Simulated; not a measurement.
# V_Mg-V_O (+1) in a 54-atom cell of MgO (Fm-3m), part 2 of 2

One charge state (+1) of a complex in MgO (Fm-3m), run in a cell of 54 host atoms with 1 Mg and 1 O taken out.

Plane-wave PAW DFT, r2SCAN; relaxation and single points of a defect supercell at fixed charge in a uniform background.

So far: Starting point; Relaxation, r2SCAN.

## (3) Levels and charges at this geometry

Level of this step: plane-wave PAW DFT, r2SCAN; single point of a charged defect supercell on the structure relaxed with r2SCAN; PAW set soft_1.

The relaxed structure is kept and the sampling changed to a 2×2×2 shifted mesh. This run also reports how far each state near the gap is spread, and the spin density at the nuclei.

The sampling is now a 2×2×2 shifted mesh.

Contents of qp1_M1.point/input.yaml:

```yaml
crystal:
  checkpoint: "../qp1_M1.relax.run"
  host: checkpoint
total_charge: 1
basis:
  ecutwfc: 500
  xc_grid: 2
hamiltonian:
  xc: r2scan
  pseudopotentials: { kind: paw, paw: { folder: soft_1 } }
kpoints:
  mp_grid: { grid: [2, 2, 2], shift: [0.5, 0.5, 0.5] }
magnetization:
  spin_polarized: true
  initial_magnetization: 1
  spin_locking: { lock_magnetization: hard }
scf:
  occupations: { method: fermi_dirac, width: 0.01 }
  max_iter: 60
output:
  forces: true
  eigenvalues: true
  charged_corrections:
    epsilon: 3.24
    static_epsilon: 10.37
    defect_position: [0.583333, 0.583333, 0.416667]
  eigenstates: { localisation: true }
  populations: true
  efg: {}
  band_densities: [{ bands: [v1, v1] }, { bands: [c1, c1] }]
  write_density: true
  write_potential: true
  volumetric_format: npy
  elf: true
checkpoint:
  read: "../qp1_M1.relax.run"
  write: "../qp1_M1.point.run"
  compress: false
  write_wavefunctions: false
  write_every: 100000
```

On the command line:

```sh
dft run input.yaml --threads 4 --pin off --max-ram 7536MiB --backend cpu --events-out ev --progress --plain --runs-dir out
```

Numbers of over 12 decimals in the logs are rounded to 6 here.

What it wrote:

```text
[...]
crystal.checkpoint: the structure is that of <dir>, a `relax` run, at its step 7: its result, under r2scan at a charge of 1 e; 52 atoms read, 0 with a starting moment; crystal.structure_sha256 for this input is
[...]
Crystal: 52 atoms, lattice volume = 502.776 Å³
Basis set: ecut = 500 eV, 12675 PW (Γ), exchange–correlation on 144×144×144 points (8 copies of the dense FFT grid, shifted against one another)
Bands: 260, of which v1, the nominal top of the filled ones, is band 208 counted from 1 (207 counted from 0)
Symmetry: 1 space group operations
[...]
k-points: 4 of 8 (time reversal used)
[...]
Stability of the state it starts from, as read at its close in the collinear treatment: not read, because the mixer in use, unlike msr1, does not test its closes by its own steps (another_mixer); its run was given moments
Starting moments: Σ|m| = 1 μB on 52 of 52 sites; this step starts from the density that it was given
[...]
SCF iter  15: F=-64959.508125 eV  HF=-64959.508125 eV  |F-HF|=4.73e-9  |Δ(HF+E_count)|=   1.18e-8  Δρ=1.26e-6 (↑1.12e-6 ↓1.26e-6)  dr2=2.20e-8  dr2_τ=2.45e-10  dr2_m=4.16e-10  M=1.000 μB ∫|m|=1.139 μB  ethr=1.78e-11  ⟨swp⟩=7.0  Hψ=10057  notcnv=0
SCF 1 converged in 15 iterations: F = -64959.508125 eV  dr2 = 2.20e-8
[...]
this state was not tested for a lower state beside it, because the mixer in use, unlike msr1, does not test its closes by its own steps (another_mixer; see scf.mixing.algorithm and scf.lower_state_search)
SCF converged after 15 iterations
Magnetization: 1.0000 μB (208.0000 up, 207.0000 down)
Absolute magnetization: 1.1376 μB (∫|ρ↑−ρ↓|, with the PAW one-centre terms)
[...]
Per-site moments (μB) at R_I (Å): [(0.00111327, 0.844319), (0.018237, 0.863243), (-0.000238241, 0.863243), [... 49 left out ...]
Free energy (F): -64959.508125 eV
[...]
Internal energy: -64959.504617 eV  (E = F + TS)
E sigma→0 (E₀):  -64959.506371 eV
Entropy (-TS):   -0.003508 eV (-0.067 meV/atom)
Fermi energy:    7.281871 (↑ 8.894091, ↓ 7.281871) eV
[...]
--- Forces (eV/Å), atoms counted from 1 ---
  atom   1  Mg    -0.09174370    -0.07790207    -0.11589329
  atom   2  O     -0.00152866    -0.01876345    -0.00209240
  [... 18 atoms left out ...]
  atom  21  Mg     0.03706675     0.04172291     0.03446219
  [... 9 atoms left out ...]
  atom  31  O      0.02422315     0.10232177    -0.01026017
  atom  32  Mg     0.00507588     0.01028490    -0.10735812
  atom  33  O     -0.09525441    -0.10739014    -0.01216964
  atom  34  Mg     0.05991957     0.02557330    -0.01054063
  [... 8 atoms left out ...]
  atom  43  O      0.11039549     0.03702553    -0.01430508
  atom  44  Mg     0.02201944     0.00549044    -0.11769029
  atom  45  O     -0.11571527    -0.08635290    -0.00942941
  atom  46  Mg     0.02748516     0.05898973     0.00278678
  [... 1 atom left out ...]
  atom  48  Mg    -0.11486959    -0.12223757     0.01395897
  [... 4 atoms left out ...]
  max |Σ_I F_I| component: 2.08e-2 eV/Å
--- PAW observables at the nuclei: V_zz in 10²¹ V/m², potentials from the cell's mean, atoms counted from 1 ---
  [... 40 lines on atoms farther from the defect left out ...]
  atom  21  Mg V_zz =    -0.358279   η = 0.5353   by run symmetry: allowed
            electrostatic potential = -1105.292449 V   contact ρ = 7811.393871 e/Å³   contact ρ_s (e/Å³): all electrons -0.026373, valence -0.025746
  [... 18 lines on atoms farther from the defect left out ...]
  atom  31  O  V_zz =    +1.074799   η = 0.5007   by run symmetry: allowed
[...]
atom  32  Mg V_zz =    +1.820721   η = 0.4670   by run symmetry: allowed
[...]
atom  33  O  V_zz =    -1.702467   η = 0.8236   by run symmetry: allowed
[...]
atom  34  Mg V_zz =    +1.867817   η = 0.2746   by run symmetry: allowed
[...]
atom  43  O  V_zz =    +1.091490   η = 0.4505   by run symmetry: allowed
[...]
atom  44  Mg V_zz =    +1.819129   η = 0.4697   by run symmetry: allowed
[...]
atom  45  O  V_zz =    -1.754667   η = 0.8901   by run symmetry: allowed
[...]
atom  46  Mg V_zz =    +1.863464   η = 0.2838   by run symmetry: allowed
[...]
atom  48  Mg V_zz =    -0.394900   η = 0.5523   by run symmetry: allowed
[...]
--- Charged-cell corrections in eV (Makov–Payne, q = +1.000 e, ε = 3.240 of the electrons, 10.370 with the ions) ---
[...]
E_corr1          = +0.807157  (monopole, q²α_M/2εL)
  F Makov-Payne    = n/a  (the rows are of the electrons' constant alone; dft place-levels tells what screens the charge)
[...]
--- Band table (eV; the first three rows and the last of 8) ---
[...]
[... further k-points left out ...]
--- Löwdin populations: 52 sites ---
  site symbol       q [e]    m [muB]
     0     Mg      8.4228    -0.0048
     1      O      7.4061     0.0199
  [... 18 atoms left out ...]
    20     Mg      8.4288    -0.0018
  [... 9 atoms left out ...]
    30      O      7.3868     0.0647
    31     Mg      8.4397    -0.0010
    32      O      7.3472     0.1269
    33     Mg      8.4392    -0.0016
  [... 8 atoms left out ...]
    42      O      7.3883     0.0627
    43     Mg      8.4397    -0.0010
    44      O      7.3445     0.1310
    45     Mg      8.4391    -0.0016
  [... 1 atom left out ...]
    47     Mg      8.4294    -0.0014
  [... 4 atoms left out ...]
  spilling = 0.008424 (of n_electrons = 415.000000)
--- Band densities, each state counted as filled ---
  window                                       electrons  max residual (eV)  cut levels
  bands: [v1, v1]                    1.000000 + 1.000000             1.1e-4           0
  bands: [c1, c1]                    1.000000 + 1.000000             3.2e-4           0
```

Wall time 3.3 min (4 threads of Intel Xeon Platinum 8259CL at 2.50GHz (Skylake/Cascade Lake), shared host); peak memory 3.8 GiB; 12 min of CPU time.

Under r2SCAN at a 2×2×2 shifted mesh the largest force component on this structure is 0.20 eV/Å, so it isn't at rest in these settings.

From eigenstates.tsv, first k-point; energies on the run's zero. The participation number counts the atoms that a state is spread over, of 52; bands count from 0.

```tsv
spin	band	energy (eV)	occupation	participation	largest share on	share
down	201	6.826	1.00	12.3	O35	0.17
down	202	6.850	1.00	22.0	O31	0.07
down	203	6.879	1.00	15.6	O47	0.11
down	204	7.018	1.00	14.1	O49	0.14
down	205	7.218	1.00	8.3	O31	0.22
down	206	7.278	0.60	7.6	O33	0.23
down	207	7.385	0.00	5.6	O49	0.38
down	208	10.682	0.00	11.8	Mg28	0.13
down	209	13.777	0.00	50.3	Mg28	0.03
down	210	14.988	0.00	30.7	Mg34	0.07
down	211	15.299	0.00	16.7	Mg46	0.10
up	202	6.749	1.00	23.0	O31	0.08
up	203	6.812	1.00	19.6	O35	0.12
up	204	6.813	1.00	15.8	O47	0.16
up	205	7.002	1.00	11.2	O33	0.14
up	206	7.060	1.00	25.0	O47	0.07
up	207	7.116	1.00	15.7	O31	0.13
up	208	10.672	0.00	11.7	Mg28	0.13
up	209	13.757	0.00	50.3	Mg28	0.03
up	210	14.976	0.00	31.0	Mg34	0.07
up	211	15.290	0.00	16.8	Mg46	0.10
up	212	15.560	0.00	29.5	Mg28	0.09
```

Valence electrons by atom (Löwdin), nearest atoms first, with the excess over far atoms of the same element, which can also hold differences between inequivalent host sites (the log counts sites from 0):

```tsv
atom	distance from the centre (Å)	electrons	excess
O31	2.45	7.387	-0.021
O33	2.45	7.347	-0.061
O45	2.46	7.344	-0.064
O43	2.46	7.388	-0.020
Mg32	2.49	8.440	0.005
Mg44	2.49	8.440	0.005
Mg34	2.50	8.439	0.005
Mg46	2.50	8.439	0.005
```

The largest moments in the atoms' spheres: O49 0.29, O45 0.12, O33 0.11, O31 0.06, O43 0.05, O18 0.05 μB.

Isotropic hyperfine couplings from the contact spin densities (Fermi contact term with core polarisation, no dipolar part), the largest:

```tsv
atom	isotope	distance from the centre (Å)	contact spin density (e/Å³)	A (MHz)
O49	17O	3.22	0.324	-29.1
O45	17O	2.46	0.118	-10.6
O33	17O	2.45	0.114	-10.2
O31	17O	2.45	0.0529	-4.8
O43	17O	2.46	0.0507	-4.6
O18	17O	4.39	0.0500	-4.5
O41	17O	4.39	0.0494	-4.4
Mg1	25Mg	5.29	-0.0755	3.1
O4	17O	4.82	0.0263	-2.4
Mg15	25Mg	3.73	-0.0575	2.3
```

Spin density in the ac plane at fractional y = 0.583, through the centre.

Ten even steps from '_' (-0.11 × 1e-2 e/Å³) to '@' (4.17 × 1e-2 e/Å³), each cell a mean:
```
__________________________________________________
__________________________________________________
__________________________________________________
__________________________________________________
________________________________________..________
________________________________________....______
__________________________________________________
__________________________________________________
__________________________________________________
__________________________________________________
____________________________________....__________
____________________________________::++==________
____________________________________::**@@==______
______________________________________--**++..____
________________________________________..::..____
__________________________________________________
__________________________________________________
__________________________________________________
____________________________________......________
____________________________________..----..______
______....____________________________::==::______
________..______________________________....______
__________________________________________________
__________________________________________________
```
Columns run along a (8.9 Å), rows up along c (8.9 Å).

Electrostatic potential energy in the ac plane at fractional y = 0.583, through the centre. With pseudopotentials it is smooth inside the atoms' cores, unlike the true potential.

Ten even steps from '_' (-17 eV) to '@' (14 eV), each cell a mean:
```
==--++##%%%%%%##**----**##%%%%%%##++==++##%%%%%%##
######%%%%%%%%%%%%######%%%%%%%%%%%%####%%%%%%%%%%
%%%%%%%%%%%%%%%%%%%%%%%%%%%%%%%%@@@@%%%%%%%%@@%%%%
%%%%##++**%%%%%%%%%%##++**%%%%%%%%@@%%++++%%%%%%%%
##%%##--::############--::**%%####%%%%**::++%%####
--**##**==**##**==++##**==**%%**==++##%%****%%##==
__..++%%%%%%##**::::++##%%%%%%**..__--##%%%%%%##--
____--##%%@@%%##==::==##%%%%%%##::____++%%%%%%##++
++--==##%%@@%%%%##++++**%%%%%%%%**--::++##%%%%%%##
########%%%%@@%%%%######%%%%@@@@%%##**##%%%%%%%%%%
%%%%%%##%%@@@@%%%%%%####%%%%@@@@@@@@%%%%%%%%%%%%%%
%%%%##==++%%%%%%%%%%%%%%%%%%@@@@@@@@@@##**%%%%%%%%
##%%##--::**%%######%%%%%%%%@@@@@@@@@@%%++**%%####
--**####++**##******##%%%%%%@@@@@@@@@@@@%%%%%%**==
__::**%%%%%%##**--==**##%%%%@@@@@@@@@@@@@@@@%%**..
____==##%%%%%%**--::==**%%%%@@@@@@@@@@@@@@@@@@##==
==::==##%%%%%%##**==++**%%%%@@@@@@@@@@@@@@@@@@%%##
########%%%%%%%%%%######%%%%@@@@@@@@@@@@@@@@@@%%%%
%%%%##%%%%@@%%%%%%%%####%%%%%%@@@@@@@@@@@@@@@@%%%%
%%%%**==**%%%%%%%%%%##==++%%%%%%%%@@@@%%%%@@%%%%%%
##%%**::--##%%######%%==::**%%##**##%%##++##%%##**
::++##**++####++==++####**####**----**%%######**::
__..**%%%%%%##==____==##%%%%%%**..__::**%%%%%%**..
____==##%%@@%%**::__..**%%%%%%##--____++##%%%%##--
```
Columns run along a (8.9 Å; values clipped at the 3rd and 97th percentile), rows up along c (8.9 Å).

ELF in the ac plane at fractional y = 0.583, through the centre. It is the smooth field of the valence electrons, not physical close to the nuclei.

Ten even steps from '_' (0.01) to '@' (0.82), each cell a mean:
```
____________________________________________..____
..::::::..______..::::::..______..::----::..______
--**%%%%**::____::**%%%%**--____..++%%%%##++..____
--##@@@@@@**::__::##@@@@@@##--__..++%%@@@@%%++..__
..++@@@@@@@@==____==@@@@@@@@**..__::##@@@@@@##::__
__..**@@@@@@++..____++@@@@@@##..____--%%@@@@%%::__
::....**%%%%**........++%%%%**....::..::##%%##::..
::::__..==++==::__..__..==++==....::::__..====::__
__..______......________......______..____________
..::----::________________________..::::::..______
--**%%%%**--..__________________..==##%%%%++::____
::##@@@@@@##--..________________..==%%@@@@%%++..__
__++@@@@@@@@**::__________________--**@@@@@@##::__
__..**@@@@@@**..__________________..==##%%@@##::__
::....++%%%%++..____________________..--**##**....
::::____--==--____..____________________..::--..__
__..______________________________....____________
::::----..______..::--==--..____..--==--::________
==##%%%%**::____::**%%%%##++..__..==####**--..__..
==%%@@@@@@**::__::**@@@@@@%%==____==%%@@@@##==____
..**@@@@@@%%==____--%%@@@@@@**____::**@@@@@@**..__
....**@@@@@@==______==%%@@@@##..____::##@@@@##....
--....**%%%%==....::__--##%%**....::..::##%%**::..
::::__..--==::__..::..__::==--..__::::__::====::__
```
Columns run along a (8.9 Å), rows up along c (8.9 Å).

From the caveats of place-levels on the r2SCAN run of this state at a 2×2×2 shifted mesh, each cut to its opening words:

- charge +1 (1 μB): it parts from the run at its places by a charge that spreads by about 1.7 Å along one vector (1.3 Å or more is wide), by its potential at epsilon 3.24, taken [...]
- charge +1 (1 μB): a band-filling correction moves a carrier to the host's band edge, which changes its energy by -0.025 eV
- charge +1 (1 μB): its alignment with the host at atomic sites is doubtful: the cell is too small to show whether the defect's potential has decayed: take a larger one
- charge +1 (1 μB): the host's ions (past the first shell or, of a walk that freed a part, those that it held) aren't shown at rest: they stand up to 0.151 Å off their sites, 0.98 [...]
- charge +1 (1 μB): the far atoms show a dipole or second moment of the defect's charge, for which the correction takes or leaves out 2.558 eV: further moments aren't read, and [...]
- charge +1 (1 μB): flagged: stability check not made

## (4) Summary of results

```yaml
charge: +1
total_moment: 1.00 μB, locked in the input
energy_gained_in_the_first_finished_relaxation_of_this_state_as_set_up: 3.28 eV, from the randomly displaced start
largest_displacement_from_the_ideal_sites: 0.19 Å
atoms_nearest_to_the_centre: O 2.45, O 2.45, O 2.46, O 2.46, Mg 2.49, Mg 2.49, Mg 2.50, Mg 2.50 Å
states_at_the_filling_edge: filled in part
largest_moment_in_an_atom_s_sphere: 0.29 μB on O49
```

What this shows: At charge +1 the cell relaxes by 3.28 eV from its start (a figure that depends in part on that start) in its first finished relaxation; after the last one (r2SCAN) atoms stand up to 0.19 Å from the ideal sites. place-levels (r2SCAN) holds charge +1 at 1 μB, and puts (+1/0) at -0.01 eV (with band filling) above the valence top, with a gap of 5.68 eV. The energy fell by 3.275 eV from the randomly displaced start; against the sites as typed, Mg44 ends farthest off, by 0.19 Å, once the mean shift is taken out. Against a neutral run at the same places, place-levels reads the difference in charge as wide (1.70 Å where it is widest against the cell, wide from 1.26 Å); the carrier so read can be that of either run. Under r2SCAN at a 2×2×2 shifted mesh, some levels at the filling edge are filled in part, under a smearing of 0.01 eV. Under r2SCAN at a 2×2×2 shifted mesh, the place-levels run that reads this state adds a band-filling term of -0.03 eV, which it does where it finds carriers beyond a band edge of the host. Keep in mind: the images are only 8.9 Å apart; r2SCAN makes the gap too small and tends to spread out bound carriers; force components of up to 0.20 eV/Å remain in a run at the final settings.

[Logs are printed without paths, hosts, clocks, repeated set-up lines and the standing remarks that a program may print on its own settings, such as how far it seeks lower states.]

[Hosts, paths, dates, database ids (printed as entryN), source tags and the programs' standing remarks are cut or masked in the printed files.]

[A defect's name tells the site on which it was built; relaxed atoms can leave that site.]

[For some hosts the program warned that the k-mesh of the response run may be too coarse for force constants and the static dielectric constant; such warnings are not shown here.]
